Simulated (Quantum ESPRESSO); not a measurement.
**BaMn2As2: parallel and opposed starts**

Wanted: the moments of BaMn2As2 and the energy of each order that was tried.

Method: PBE; plane waves with GBRV 1.5 PBE potentials, no spin-orbit coupling, in Quantum ESPRESSO 7.5.

**What experiment says.**

“Short- and long-range magnetic order in LaMnAsO” (2015, arxiv:1512.07085) quotes from earlier work for BaMn2As2 (literature sample): moment (ordered moment per Mn at low temperature) 3.88 ± 0.04 μB [literature value in a comparison table; exact low temperature not stated].

Report form: the programs' logs are mostly left out.

## 1. The starting structure

Symmetry: I4/mmm, No. 139, tetragonal system. Conventional cell: a = 4.264 Å, b = 4.264 Å, c = 13.381 Å, α = 90.00°, β = 90.00°, γ = 90.00°. Nearest to Ba lie 8 As at 3.54 Å. Nearest to Mn lie 4 As at 2.61 Å. As has 4 Mn at 2.61 Å and 4 Ba at 3.54 Å nearest. Farther neighbours are not listed.

The cell comes from Materials Project 2023-11-01, a database of computed structures, and need not be the stable phase.

## 2. Run 1, typed as ferro ++

The signs are those of the starting moments on the seeded atoms, the atoms that are given a moment.

Input file pw.in:

```
&CONTROL
  calculation = 'scf'
  prefix = 'pwscf'
  outdir = './tmp'
  pseudo_dir = './pseudo'
  disk_io = 'nowf'
/
&SYSTEM
  ibrav = 0
  celldm(1) = 8
  nat = 5
  ntyp = 3
  ecutwfc = 40
  ecutrho = 280
  nbnd = 38
  occupations = 'smearing'
  smearing = 'fd'
  degauss = 0.00367493
  nspin = 2
  starting_magnetization(1) = 0
  starting_magnetization(2) = 0.2333
  starting_magnetization(3) = 0
/
&ELECTRONS
  conv_thr = 1d-08
  electron_maxstep = 150
  mixing_beta = 0.3
/
ATOMIC_SPECIES
Ba    137.3270 ba_pbe_v1.uspp.F.UPF
Mn     54.9380 mn_pbe_v1.5.uspp.F.UPF
As     74.9216 as_pbe_v1.uspp.F.UPF
CELL_PARAMETERS alat
  -0.5035741596993    0.5035741596993    1.5803981602362
   0.5035741596993   -0.5035741596993    1.5803981602362
   0.5035741596993    0.5035741596993   -1.5803981602362
ATOMIC_POSITIONS crystal
Ba      0.0000000000    0.0000000000    0.0000000000
Mn      0.7500000000    0.2500000000    0.5000000000
Mn      0.2500000000    0.7500000000    0.5000000000
As      0.6380767200    0.6380767200    0.0000000000
As      0.3619232800    0.3619232800    0.0000000000
K_POINTS automatic
10 10 10 0 0 0
```

On the command line:

```bash
> OMP_NUM_THREADS=1 mpirun -n 4 pw.x -nk 4 -in pw.in > pw.out
```

Wall time 4.7 min (4 MPI ranks of Arm Neoverse V2, shared host); peak memory 1.2 GiB; 19 min of CPU time.

Spin moment in the atom's sphere by atom:

```tsv
atom	spin moment in the atom's sphere (μB)
Ba1	0.05
Mn2	3.64
Mn3	3.64
As4	-0.06
As5	-0.06
```

This step gave:

- smearing term TS: 0.03800 eV
- magnetization: 7.863 μB
- absolute magnetization: 8.27 μB
- final state: ferromagnetic

Spin density in the ac plane of the conventional cell at fractional y = 0.000, with atoms of Ba and Mn and As within 0.2 Å of it.

Ten even steps from '0' (0.0 e/Å³) to '9' (4.7 e/Å³), each cell a mean:
```
00000000000000
00000000000000
00000000000000
00000000000000
00000011000000
00000279510000
00000157310000
00000000000000
00000000000000
00000000000000
00000000000000
00000000000000
00000000000000
00000000000000
00000000000000
00000000000000
00000011000000
00000289510000
00000157310000
00000000000000
00000000000000
00000000000000
00000000000000
00000000000000
```
Columns run along a (4.3 Å), rows up along c (13.4 Å), edges of the conventional cell, whose origin can differ from the input's. Atoms in or near the plane, at fractional coordinates: Ba at (0.00, 0.00), Mn at (0.50, 0.75), Mn at (0.50, 0.25), As at (0.00, 0.64), As at (0.00, 0.36).

Valence density in the ac plane of the conventional cell at fractional y = 0.000, with atoms of Ba and Mn and As within 0.2 Å of it. It is the smooth field of the valence electrons, not physical close to the nuclei.

Ten steps, logarithmic in the rise over the least value, from '_' (-1 e/Å³) to '@' (14 e/Å³), each cell a mean:
```
==++++==------------==++++==
++====----------------====++
----------------------------
----------------------------
----------==****++==--------
--------==##@@@@@@**==------
==========##@@@@%%++========
============================
**--====------------========
========--------------======
====----------------------==
----------------------------
----------------------------
======------------------====
========------------========
++========----------========
============****++==========
------====##@@@@@@**==------
--------==##@@@@%%++==------
----------========----------
----------------------------
==--------------------------
++++====--------------==++++
__==++==------------==++++--
```
Columns run along a (4.3 Å), rows up along c (13.4 Å), edges of the conventional cell, whose origin can differ from the input's. Atoms in or near the plane, at fractional coordinates: Ba at (0.00, 0.00), Mn at (0.50, 0.75), Mn at (0.50, 0.25), As at (0.00, 0.64), As at (0.00, 0.36).

## 3. Run 2 (antiferro +−)

pw.in: that of step 2 with these lines changed.

```diff
@@ -11,6 +11,6 @@
   nat = 5
-  ntyp = 3
+  ntyp = 4
   ecutwfc = 40
   ecutrho = 280
-  nbnd = 38
+  nbnd = 34
   occupations = 'smearing'
@@ -21,3 +21,4 @@
   starting_magnetization(2) = 0.2333
-  starting_magnetization(3) = 0
+  starting_magnetization(3) = -0.2333
+  starting_magnetization(4) = 0
 /
@@ -30,3 +31,4 @@
 Ba    137.3270 ba_pbe_v1.uspp.F.UPF
-Mn     54.9380 mn_pbe_v1.5.uspp.F.UPF
+Mn1    54.9380 mn_pbe_v1.5.uspp.F.UPF
+Mn2    54.9380 mn_pbe_v1.5.uspp.F.UPF
 As     74.9216 as_pbe_v1.uspp.F.UPF
@@ -38,4 +40,4 @@
 Ba      0.0000000000    0.0000000000    0.0000000000
-Mn      0.7500000000    0.2500000000    0.5000000000
-Mn      0.2500000000    0.7500000000    0.5000000000
+Mn1     0.7500000000    0.2500000000    0.5000000000
+Mn2     0.2500000000    0.7500000000    0.5000000000
 As      0.6380767200    0.6380767200    0.0000000000
```

Elapsed: 4.7 min, on 4 MPI ranks; peak memory 1.2 GiB.

Spin moment in the atom's sphere by atom:

```tsv
atom	spin moment in the atom's sphere (μB)
Ba1	0.00
Mn2	3.72
Mn3	-3.72
As4	0.00
As5	0.00
```

This step gave:

```yaml
smearing_term_ts: 7.42e-4 eV
magnetization: 0 μB
absolute_magnetization: 8.326 μB
final_state: antiferromagnetic
```

Spin density in the ac plane of the conventional cell at fractional y = 0.000, with atoms of Ba and Mn and As within 0.2 Å of it.

Ten even steps from '_' (-4.8 e/Å³) to '@' (4.7 e/Å³), each cell a mean:
```
++++++++++++++++++++++++++++
++++++++++++++++++++++++++++
++++++++++++++++++++++++++++
++++++++++++++++++++++++++++
++++++++++++++++++++++++++++
++++++++++**@@@@##++++++++++
++++++++++++##%%**++++++++++
++++++++++++++++++++++++++++
++++++++++++++++++++++++++++
++++++++++++++++++++++++++++
++++++++++++++++++++++++++++
++++++++++++++++++++++++++++
++++++++++++++++++++++++++++
++++++++++++++++++++++++++++
++++++++++++++++++++++++++++
++++++++++++++==++++++++++++
++++++++============++++++++
++++++====--____::====++++++
++++++======::..--====++++++
++++++++==============++++++
++++++++++++++++++++++++++++
++++++++++++++++++++++++++++
++++++++++++++++++++++++++++
++++++++++++++++++++++++++++
```
Columns run along a (4.3 Å), rows up along c (13.4 Å), edges of the conventional cell, whose origin can differ from the input's. Atoms in or near the plane, at fractional coordinates: Ba at (0.00, 0.00), Mn at (0.50, 0.75), Mn at (0.50, 0.25), As at (0.00, 0.64), As at (0.00, 0.36).

Valence density in the ac plane of the conventional cell at fractional y = 0.000, with atoms of Ba and Mn and As within 0.2 Å of it. It is the smooth field of the valence electrons, not physical close to the nuclei.

Values in e/Å³, 24 rows by 14 columns, each cell a mean:
```
 0  1  1  1  0  0  0  0  0  0  0  1  1  1
 1  1  1  0  0  0  0  0  0  0  0  0  1  1
 0  0  0  0  0  0  0  0  0  0  0  0  0  0
 0  0  0  0  0  0  0  0  0  0  0  0  0  0
 0  0  0  0  0  1  2  2  1  0  0  0  0  0
 0  0  0  0  1  5 15 14 11  2  0  0  0  0
 0  0  0  0  1  3 11 12  7  1  0  0  0  0
 0  0  1  0  0  0  1  1  1  0  0  0  1  0
 2  0  1  0  0  0  0  0  0  0  0  1  0  1
 0  0  0  0  0  0  0  0  0  0  0  0  1  0
 0  0  0  0  0  0  0  0  0  0  0  0  0  0
 0  0  0  0  0  0  0  0  0  0  0  0  0  0
 0  0  0  0  0  0  0  0  0  0  0  0  0  0
 0  0  0  0  0  0  0  0  0  0  0  0  0  0
 1  0  1  0  0  0  0  0  0  0  0  0  0  0
 1  0  1  0  0  0  0  0  0  0  0  1  0  1
 0  0  0  0  0  1  2  2  1  0  0  0  0  0
 0  0  0  0  1  5 15 14 11  2  0  0  0  0
 0  0  0  0  1  3 11 12  7  1  0  0  0  0
 0  0  0  0  0  0  1  1  0  0  0  0  0  0
 0  0  0  0  0  0  0  0  0  0  0  0  0  0
 0  0  0  0  0  0  0  0  0  0  0  0  0  0
 1  1  1  0  0  0  0  0  0  0  0  1  1  1
-1  1  1  1  0  0  0  0  0  0  0  1  1  0
```
Columns run along a (4.3 Å), rows up along c (13.4 Å), edges of the conventional cell, whose origin can differ from the input's. Atoms in or near the plane, at fractional coordinates: Ba at (0.00, 0.00), Mn at (0.50, 0.75), Mn at (0.50, 0.25), As at (0.00, 0.64), As at (0.00, 0.36).

## 4. Run 3 (antiferro q=(0,1/2,0) +−+−)

The cell is doubled to 10 atoms to hold this order. The wavevector q is in fractions of the reciprocal vectors of the crystal's primitive cell, as the cells of these inputs are built from it; moments change sign between cells as cos(2π q·R).

Input file pw.in:

```
&CONTROL
  calculation = 'scf'
  prefix = 'pwscf'
  outdir = './tmp'
  pseudo_dir = './pseudo'
  disk_io = 'nowf'
/
&SYSTEM
  ibrav = 0
  celldm(1) = 8
  nat = 10
  ntyp = 4
  ecutwfc = 40
  ecutrho = 280
  nbnd = 64
  occupations = 'smearing'
  smearing = 'fd'
  degauss = 0.00367493
  nspin = 2
  starting_magnetization(1) = 0
  starting_magnetization(2) = 0.2333
  starting_magnetization(3) = -0.2333
  starting_magnetization(4) = 0
/
&ELECTRONS
  conv_thr = 2d-08
  electron_maxstep = 150
  mixing_beta = 0.3
/
ATOMIC_SPECIES
Ba    137.3270 ba_pbe_v1.uspp.F.UPF
Mn1    54.9380 mn_pbe_v1.5.uspp.F.UPF
Mn2    54.9380 mn_pbe_v1.5.uspp.F.UPF
As     74.9216 as_pbe_v1.uspp.F.UPF
CELL_PARAMETERS alat
  -0.5035741596993    0.5035741596993    1.5803981602362
   1.0071483193986   -1.0071483193986    3.1607963204723
   0.5035741596993    0.5035741596993   -1.5803981602362
ATOMIC_POSITIONS crystal
Ba      0.0000000000    0.0000000000    0.0000000000
Ba      0.0000000000    0.5000000000    0.0000000000
Mn1     0.7500000000    0.1250000000    0.5000000000
Mn2     0.7500000000    0.6250000000    0.5000000000
Mn1     0.2500000000    0.3750000000    0.5000000000
Mn2     0.2500000000    0.8750000000    0.5000000000
As      0.6380767200    0.3190383600    0.0000000000
As      0.6380767200    0.8190383600    0.0000000000
As      0.3619232800    0.1809616400    0.0000000000
As      0.3619232800    0.6809616400    0.0000000000
K_POINTS automatic
10 5 10 0 0 0
```

It took 33 min on 4 MPI ranks; peak memory 3.4 GiB.

Spin moment in the atom's sphere by atom:

```tsv
atom	spin moment in the atom's sphere (μB)
Ba1	0.00
Ba2	0.00
Mn3	3.73
Mn4	-3.73
Mn5	3.73
Mn6	-3.73
As7	0.00
As8	0.00
As9	0.00
As10	0.00
```

Read from the output:

```yaml
smearing_term_ts: 0.04222 eV
magnetization: 0 μB
absolute_magnetization: 16.75 μB
final_state: antiferromagnetic
```

## 5. Run 4, typed as antiferro q=(0,0,1/2) +−+−

This order needs a doubled cell of 10 atoms.

Input file pw.in:

```
&CONTROL
  calculation = 'scf'
  prefix = 'pwscf'
  outdir = './tmp'
  pseudo_dir = './pseudo'
  disk_io = 'nowf'
/
&SYSTEM
  ibrav = 0
  celldm(1) = 8
  nat = 10
  ntyp = 4
  ecutwfc = 40
  ecutrho = 280
  nbnd = 64
  occupations = 'smearing'
  smearing = 'fd'
  degauss = 0.00367493
  nspin = 2
  starting_magnetization(1) = 0
  starting_magnetization(2) = 0.2333
  starting_magnetization(3) = -0.2333
  starting_magnetization(4) = 0
/
&ELECTRONS
  conv_thr = 2d-08
  electron_maxstep = 150
  mixing_beta = 0.3
/
ATOMIC_SPECIES
Ba    137.3270 ba_pbe_v1.uspp.F.UPF
Mn1    54.9380 mn_pbe_v1.5.uspp.F.UPF
Mn2    54.9380 mn_pbe_v1.5.uspp.F.UPF
As     74.9216 as_pbe_v1.uspp.F.UPF
CELL_PARAMETERS alat
  -0.5035741596993    0.5035741596993    1.5803981602362
   0.5035741596993   -0.5035741596993    1.5803981602362
   1.0071483193986    1.0071483193986   -3.1607963204723
ATOMIC_POSITIONS crystal
Ba      0.0000000000    0.0000000000    0.0000000000
Ba      0.0000000000    0.0000000000    0.5000000000
Mn1     0.7500000000    0.2500000000    0.2500000000
Mn2     0.7500000000    0.2500000000    0.7500000000
Mn1     0.2500000000    0.7500000000    0.2500000000
Mn2     0.2500000000    0.7500000000    0.7500000000
As      0.6380767200    0.6380767200    0.0000000000
As      0.6380767200    0.6380767200    0.5000000000
As      0.3619232800    0.3619232800    0.0000000000
As      0.3619232800    0.3619232800    0.5000000000
K_POINTS automatic
10 10 5 0 0 0
```

It took 19 min on 4 MPI ranks; peak memory 2.7 GiB.

Numbers from this step:

```yaml
smearing_term_ts: 0.01332 eV
magnetization: 0 μB
absolute_magnetization: 16.53 μB
final_state: antiferromagnetic
largest_moment: 3.724 μB
```

## 6. Run 5, typed as no spin polarisation

Input file pw.in:

```
&CONTROL
  calculation = 'scf'
  prefix = 'pwscf'
  outdir = './tmp'
  pseudo_dir = './pseudo'
  disk_io = 'nowf'
/
&SYSTEM
  ibrav = 0
  celldm(1) = 8
  nat = 5
  ntyp = 3
  ecutwfc = 40
  ecutrho = 280
  nbnd = 34
  occupations = 'smearing'
  smearing = 'fd'
  degauss = 0.00367493
/
&ELECTRONS
  conv_thr = 1d-08
  electron_maxstep = 150
  mixing_beta = 0.3
/
ATOMIC_SPECIES
Ba    137.3270 ba_pbe_v1.uspp.F.UPF
Mn     54.9380 mn_pbe_v1.5.uspp.F.UPF
As     74.9216 as_pbe_v1.uspp.F.UPF
CELL_PARAMETERS alat
  -0.5035741596993    0.5035741596993    1.5803981602362
   0.5035741596993   -0.5035741596993    1.5803981602362
   0.5035741596993    0.5035741596993   -1.5803981602362
ATOMIC_POSITIONS crystal
Ba      0.0000000000    0.0000000000    0.0000000000
Mn      0.7500000000    0.2500000000    0.5000000000
Mn      0.2500000000    0.7500000000    0.5000000000
As      0.6380767200    0.6380767200    0.0000000000
As      0.3619232800    0.3619232800    0.0000000000
K_POINTS automatic
10 10 10 0 0 0
```

It took 2.3 min on 4 MPI ranks; peak memory 0.93 GiB.

Read from the output:

```
smearing term TS : 0.08966 eV
final state      : non-magnetic (no spin polarisation)
```

## 7. Energies of the orders

An order is kept where moments of 0.15 μB or more survive with the typed signs; meshes match where a doubled cell samples the same k points as the first cell.

Orders:

```tsv
start	final state	typed order kept	energy over the lowest (meV a seeded atom)	largest site moment (μB)	net moment (μB a cell of the first run)	mesh matched	CPU time (s)
ferro ++	ferromagnetic	yes	385.7	3.643	7.863	yes	1129
antiferro +-	antiferromagnetic	yes	0	3.719	0	yes	1125
antiferro q=(0,1/2,0) +-+-	antiferromagnetic	yes	179.7	3.732	0	yes	8023
antiferro q=(0,0,1/2) +-+-	antiferromagnetic	yes	128.2	3.724	0	yes	4595
no spin polarisation	non-magnetic	-	1280	0	0	yes	559.6
```

## 8. Outcome

| Property | Result |
| --- | --- |
| lowest state found | antiferromagnetic (from antiferro +-) |
| largest site moment | 3.72 μB |
| next state with moments | antiferromagnetic, 128 meV a seeded atom higher |
| state without moments | 1280 meV a seeded atom higher |

**Reading.** Only these 5 starts were compared; other wavevectors, canted and longer-period orders were not. A computed site moment is spin alone and hangs on the region that is counted: the program's spheres do not touch and miss the tail of the moment. Measured moments hold any orbital part as well, and belong to the order of the sample, which need not be the order of this run.

Calculation against experiment:

| quantity | measured | in the sphere |
| --- | --- | --- |
| moment (Mn) (μB) | 3.88 | 3.72 (-4.1 %) |

Measured values from arxiv:1512.07085 (2015).

How well it matches: The moment is off by -4.1 %. No cell relaxation is part of this session.

[Logs and program files are shortened in this print: banners, set-up blocks, solver, clock and traceback lines can be left out without a mark of their own.]

[Logs are printed without paths, hosts, clocks, repeated set-up lines and the standing remarks that a program may print on its own settings, such as how far it seeks lower states.]

[Hosts, paths, dates, database ids (printed as entryN), source tags and the programs' standing remarks are cut or masked in the printed files.]

[Where a cell is said to come from a database of computed structures, the database is the Materials Project.]
